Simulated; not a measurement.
# TlCl: what the settings do to the optical spectrum

How far do the settings move the optical read-outs of TlCl? The cell comes from an older database entry, whose edges can differ from later determinations, mostly by under a per cent.

Calculated with an electronic-structure code; DFT, PBE, plane-wave PAW, default files, scalar-relativistic, independent-particle optical response without local fields.

The database entry behind the starting cell differs from later determinations by our own check (0.1 to 0.3 % short, probably kX units), so it need not match the best structure at ambient conditions.

### 1. The structure

Symmetry: Pm-3m, No. 221, cubic system. Conventional cell: a = 3.834 Å, b = 3.834 Å, c = 3.834 Å, α = 90.00°, β = 90.00°, γ = 90.00°. Nearest to Tl lie 8 Cl at 3.32 Å. Nearest to Cl lie 8 Tl at 3.32 Å. Farther neighbours and most contacts between anions are not listed.

Structure file:

```cif
data_structure
_symmetry_space_group_name_H-M 'P 1'
_symmetry_Int_Tables_number 1
_cell_length_a 3.8340
_cell_length_b 3.8340
_cell_length_c 3.8340
_cell_angle_alpha 90.000
_cell_angle_beta 90.000
_cell_angle_gamma 90.000
_cell_volume 56.36
loop_
_atom_site_label
_atom_site_type_symbol
_atom_site_fract_x
_atom_site_fract_y
_atom_site_fract_z
_atom_site_occupancy
Tl1 Tl 0.00000 0.00000 0.00000 1
Cl2 Cl 0.50000 0.50000 0.50000 1
```

### 2. Spectrum

With the density converged, the vertical transitions are summed over the zone.

File input.yaml:

```yaml
crystal:
  lattice:
    - [3.834, 0.0, 0.0]
    - [0.0, 3.834, 0.0]
    - [0.0, 0.0, 3.834]
  atoms:
    - { symbol: Tl, position: [0.0, 0.0, 0.0] }
    - { symbol: Cl, position: [0.5, 0.5, 0.5] }
kpoints:
  mp_grid: { grid: [6, 6, 6] }
scf:
  occupations: { method: fixed }
hamiltonian:
  xc: pbe
  pseudopotentials: { kind: paw }
output:
  optics:
    e_range: [0, 22]
    de: 0.05
    sigma: 0.1
    nscf_kmesh: { grid: [10, 10, 10] }
    bands: { spectra_wanted_up_to: 22 }
```

Run with:

```sh
$ dft run input.yaml --threads 4 --pin off --max-ram 8192MiB --backend cpu --events-out ev --progress --plain --runs-dir out
```

Numbers of over 12 decimals in the logs are rounded to 6 here.

What it wrote:

```text
[...]
Crystal: 2 atoms, lattice volume = 56.358 Å³
Basis set: ecut = 420 eV, 1141 PW (Γ)
Bands: 14, of which v1, the nominal top of the filled ones, is band 10 counted from 1 (9 counted from 0)
[...]
Space group: Pm-3m (ITA 221), of the structure as read, at distance tolerance 3.8e-5 Å
k-points: 20 of 216
[...]
preconditioner: auto → none  [insulator: Δε(μ)=2.064 eV  Ē_g=13.441 eV  n_scr=6 (ndim 8)  ℏωp=22.1 eV  f_vac=0.000  ε∞_Penn≈3.7]
[...]
SCF 1 converged in 10 iterations: F = -12525.598258 eV  dr2 = 8.15e-12
[...]
SCF converged after 10 iterations
Free energy (F): -12525.598258 eV
[...]
Fermi energy:    5.217028 eV
[...]
(head of the table of spectra)
# eps_inf(xx yy zz) = 5.873017 5.873017 5.873017
# eps_inf_bands = all
# eps_inf_summed_bands(xx yy zz) = 5.816361 5.816361 5.816361
# eps_inf_completed(xx yy zz) = 5.873017 5.873017 5.873017
# k_sum = mesh_cells
# eps2_relative_error = 0.0004
# eps_inf_relative_error = 0.0037
# f_sum_n_eff(xx yy zz) = 17.915047 17.915047 17.915047 of n_electrons = 20.000000
# f_sum_n_eff_momentum_only(xx yy zz) = 15.051399 15.051399 15.051399
# n_bands = 41
# n_bands_set_by = photon_energy
# valid_up_to_ev = 33.801759
# evaluated_top_ev = 51.050000
# all_electron_strengths = true
# band_completion = completed
# lanczos_steps = 7
# wanted_up_to_ev = 22.000000
# change_inside_cells = 0.0003 (estimated)
```

It took 5.5 s on 4 threads of Intel Xeon Platinum 8488C (Sapphire Rapids), shared host; peak memory 0.74 GiB.

Numbers from this step:

- electronic dielectric constant ε∞, mean over x, y and z (by symmetry where fewer were run): 5.873
- absorption onset, first axis (α over 10⁴ cm⁻¹, or the direct gap if that lies higher): 2.100 eV
- main peak of Im epsilon, first axis: 5.095 eV
- photocurrent from vertical transitions in a film 500 nm thick on a perfect mirror (two passes), AM1.5G, no front reflection, all carriers collected: 12.13 mA/cm²
- least direct gap on the mesh: 2.075 eV
- bands summed: 41
- spectra valid up to: 33.80 eV
- program's estimate of the k-sum error in Im epsilon: 0.04 %
- electrons in the f-sum: 17.92

The Im ε, any direction has structure finer than the step of the table below, so its rows give means over 1 eV, whole bins alone (the curve runs from 0 to 22 eV). Peaks (eV: height): 5.1: 14.4, 10.4: 3.20.

Im ε, any direction against photon energy; means over each step:

```csv
photon energy (eV),"Im ε, any direction"
1,0
2,0.279
3,1.47
4,3.96
5,11.4
6,6.93
7,3.79
8,3.75
9,1.40
10,2.52
11,1.85
12,1.09
13,1.77
14,1.84
15,1.37
16,1.19
17,1.14
18,0.523
19,0.611
20,0.335
21,0.281
```

### 3. Sum at the mesh points, 9×9×9

Without k·p interpolation the sum runs over the mesh points alone, as most programs do it; it is cheaper and noisier.

input.yaml: that of step 2 with these lines changed.

```diff
@@ -20,3 +20,4 @@
     sigma: 0.1
-    nscf_kmesh: { grid: [10, 10, 10] }
+    nscf_kmesh: { grid: [9, 9, 9] }
+    kdotp_interpolation: "off"
     bands: { spectra_wanted_up_to: 22 }
```

What it wrote:

```text
[...]
Crystal: 2 atoms, lattice volume = 56.358 Å³
Basis set: ecut = 420 eV, 1141 PW (Γ)
Bands: 14, of which v1, the nominal top of the filled ones, is band 10 counted from 1 (9 counted from 0)
[...]
k-points: 20 of 216
[...]
SCF 1 converged in 10 iterations: F = -12525.598258 eV  dr2 = 8.15e-12
[...]
SCF converged after 10 iterations
Free energy (F): -12525.598258 eV
[...]
Fermi energy:    5.217028 eV
[...]
(head of the table of spectra)
# eps_inf(xx yy zz) = 5.868399 5.868399 5.868399
# eps_inf_bands = all
# eps_inf_summed_bands(xx yy zz) = 5.807611 5.807611 5.807611
# eps_inf_completed(xx yy zz) = 5.868399 5.868399 5.868399
# k_sum = mesh_points (output.optics.kdotp_interpolation: off)
# eps_inf_relative_error = 0.0015
# f_sum_n_eff(xx yy zz) = 17.578213 17.578213 17.578213 of n_electrons = 20.000000
# f_sum_n_eff_momentum_only(xx yy zz) = 14.898971 14.898971 14.898971
# n_bands = 40
# n_bands_set_by = photon_energy
# valid_up_to_ev = 33.020101
# evaluated_top_ev = 49.150000
# all_electron_strengths = true
# band_completion = completed
# lanczos_steps = 7
# wanted_up_to_ev = 22.000000
```

Elapsed: 2 s, on 4 threads; peak memory 0.4 GiB.

Read-outs, printed or worked out from the files:

* electronic dielectric constant ε∞, mean over x, y and z (by symmetry where fewer were run): 5.868
* least direct gap on the mesh: 2.365 eV
* bands summed: 40
* spectra valid up to: 33.02 eV
* electrons in the f-sum: 17.58

The sum runs over mesh points 0.18 Å⁻¹ apart with no interpolation, so peaks are partly noise of the mesh and static values carry its error.

The Im ε has structure finer than the step of the table below, so its rows give means over 0.5 eV, whole bins alone (the curve runs from 0 to 22 eV). Peaks (eV: height): base run 5.10: 14.4, 10.40: 3.20; sum at the mesh points, 9×9×9 4.45: 7.50, 5.05: 16.8, 5.40: 15.8, 5.95: 9.53, 6.40: 6.65, 7.25: 5.65, 7.85: 5.54.

The runs together. Im ε against photon energy; means over each step:

```csv
photon energy (eV),base run,"sum at the mesh points, 9×9×9"
1.5,0,0
2.0,0.169,0.0265
2.5,0.874,0.686
3.0,1.29,1.99
3.5,2.65,1.68
4.0,3.81,4.82
4.5,6.61,6.20
5.0,12.6,11.9
5.5,10.4,11.4
6.0,6.64,6.48
6.5,5.00,4.38
7.0,3.53,4.25
7.5,4.02,3.41
8.0,3.62,4.03
8.5,2.98,3.04
9.0,1.04,0.796
9.5,1.57,1.77
10.0,2.54,2.55
10.5,2.86,2.72
11.0,1.73,1.83
11.5,1.27,1.33
12.0,1.10,0.882
12.5,1.32,1.56
13.0,1.84,1.65
13.5,1.80,2.05
14.0,1.83,1.58
14.5,1.74,1.88
15.0,1.27,1.20
15.5,1.30,1.34
16.0,1.15,1.08
16.5,1.35,1.36
17.0,1.18,1.22
17.5,0.636,0.624
18.0,0.494,0.527
18.5,0.580,0.520
19.0,0.639,0.667
19.5,0.486,0.500
20.0,0.309,0.293
20.5,0.287,0.296
21.0,0.262,0.267
21.5,0.303,0.289
```

ε∞ stays at 5.87 and the least direct gap goes from 2.07 to 2.37 eV, in 36 % of the base run's time.

### 4. Norm-conserving files

Against step 2, at the same geometry, the potentials and the cutoff change.

Another family of potentials for the same physics.

This step: DFT, PBE, plane waves, norm-conserving files, scalar-relativistic, independent-particle optical response without local fields.

input.yaml, the sections that differ from step 3:

```yaml
hamiltonian:
  xc: pbe
  pseudopotentials: { kind: nc }
output:
  optics:
    e_range: [0, 22]
    de: 0.05
    sigma: 0.1
    nscf_kmesh: { grid: [10, 10, 10] }
    bands: { spectra_wanted_up_to: 22 }
# crystal, kpoints, scf: as in step 3
```

The cutoff isn't typed and follows the default for these files.

What it wrote:

```text
[...]
Crystal: 2 atoms, lattice volume = 56.358 Å³
Basis set: ecut = 820 eV, 2969 PW (Γ)
Bands: 14, of which v1, the nominal top of the filled ones, is band 10 counted from 1 (9 counted from 0)
[...]
k-points: 20 of 216
[...]
SCF 1 converged in 7 iterations: F = -2443.476268 eV  dr2 = 6.26e-8
[...]
SCF converged after 7 iterations
Free energy (F): -2443.476268 eV
[...]
Fermi energy:    5.405523 eV
[...]
(head of the table of spectra)
# eps_inf(xx yy zz) = 5.878237 5.878237 5.878237
# eps_inf_bands = all
# eps_inf_summed_bands(xx yy zz) = 5.815617 5.815617 5.815617
# eps_inf_completed(xx yy zz) = 5.878237 5.878237 5.878237
# k_sum = mesh_cells
# eps2_relative_error = 0.0007
# eps_inf_relative_error = 0.0038
# f_sum_n_eff(xx yy zz) = 18.142553 18.142553 18.142553 of n_electrons = 20.000000
# f_sum_n_eff_momentum_only(xx yy zz) = 19.537011 19.537011 19.537011
# n_bands = 41
# n_bands_set_by = photon_energy
# valid_up_to_ev = 33.862766
# evaluated_top_ev = 51.150000
# band_completion = completed
# lanczos_steps = 12
# wanted_up_to_ev = 22.000000
# change_inside_cells = 0.0003 (estimated)
```

Wall time 8.7 s (4 threads); peak memory 0.9 GiB; 33 s of CPU time.

Read-outs, printed or worked out from the files:

| Item | Value |
| --- | --- |
| electronic dielectric constant ε∞, mean over x, y and z (by symmetry where fewer were run) | 5.878 |
| absorption onset, first axis (α over 10⁴ cm⁻¹, or the direct gap if that lies higher) | 2.106 eV |
| main peak of Im epsilon, first axis | 5.101 eV |
| photocurrent from vertical transitions in a film 500 nm thick on a perfect mirror (two passes), AM1.5G, no front reflection, all carriers collected | 12.01 mA/cm² |
| least direct gap on the mesh | 2.081 eV |
| bands summed | 41 |
| spectra valid up to | 33.86 eV |
| program's estimate of the k-sum error in Im epsilon | 0.07 % |
| electrons in the f-sum | 18.14 |

The runs together. Im ε against photon energy; read off at these points:

```csv
photon energy (eV),base run,norm-conserving files
1.50,0,0
2.00,0.0427,0.0364
2.50,0.888,0.882
3.00,1.21,1.20
3.50,2.69,2.67
4.00,3.78,3.76
4.50,6.29,6.20
5.00,13.4,13.2
5.10,14.4,14.4
5.50,10.3,10.4
6.00,6.48,6.48
6.50,4.86,4.92
7.00,3.38,3.37
7.50,3.90,3.91
8.00,3.38,3.39
8.50,3.21,3.26
9.00,0.943,0.951
9.50,1.62,1.62
10.00,2.55,2.56
10.40,3.20,3.21
10.50,3.03,3.05
11.00,1.70,1.71
11.50,1.25,1.25
12.00,1.14,1.14
12.50,1.22,1.23
13.00,1.88,1.91
13.50,1.81,1.83
14.00,1.78,1.80
14.50,1.78,1.81
15.00,1.23,1.25
15.50,1.38,1.41
16.00,1.16,1.17
16.50,1.33,1.34
17.00,1.18,1.22
17.50,0.619,0.637
18.00,0.485,0.499
18.50,0.610,0.626
19.00,0.655,0.669
19.50,0.485,0.499
20.00,0.299,0.307
20.50,0.285,0.292
21.00,0.252,0.257
21.50,0.317,0.326
22.00,0.280,0.289
```

ε∞ hardly moves (5.873 to 5.878), the least direct gap goes from 2.07 to 2.08 eV, the onset goes from 2.10 to 2.11 eV and the main peak hardly moves (5.095 to 5.101 eV), at 1.6 times the base run's time.

### 5. Cost and result

Times are for 4 threads of Intel Xeon Platinum 8488C (Sapphire Rapids), shared host. The runs compared:

```csv
no.,run,least direct gap on the mesh (eV),"electronic dielectric constant ε∞, mean over x, y and z (by symmetry where fewer were run)",time,memory (GiB)
1,spectrum,2.075,5.873,5.5 s,0.74
2,"sum at the mesh points, 9×9×9 (k not converged)",2.365,5.868,2 s,0.40
3,norm-conserving files,2.081,5.878,8.7 s,0.9
```

### 6. Outcome

* electronic dielectric constant ε∞, mean over x, y and z (by symmetry where fewer were run) (independent particles): 5.87
* absorption onset, first axis (α over 10⁴ cm⁻¹, or the direct gap if that lies higher): 2.10 eV
* main peak of Im epsilon, first axis: 5.09 eV
* photocurrent from vertical transitions in a film 500 nm thick on a perfect mirror (two passes), AM1.5G, no front reflection, all carriers collected: 12.1 mA/cm²

What this shows: ε∞ changes by under 1 % in “norm-conserving files” and “sum at the mesh points, 9×9×9”. The absorption coefficient passes 10⁴ cm⁻¹ at 2.10 eV, inside the visible range. Across the runs of step 5 the least direct gap on the mesh runs from 2.07 eV (spectrum) to 2.37 eV (sum at the mesh points, 9×9×9 (k not converged)), while the wall time spans a factor of 4.4. Excitons and phonon-assisted transitions are missing, and so are local fields; PBE gaps are as a rule too small, which pulls the onset down and ε∞ up, while the missing spin-orbit coupling works the other way with such heavy atoms. In the base run ε includes the program's bounded estimate of what the bands above those summed add. Spin-orbit coupling is left out although heavy atoms are present.

[Logs are printed without paths, hosts, clocks, repeated set-up lines and the standing remarks that a program may print on its own settings, such as how far it seeks lower states.]

[Hosts, paths, dates, database ids (printed as entryN), source tags and the programs' standing remarks are cut or masked in the printed files.]
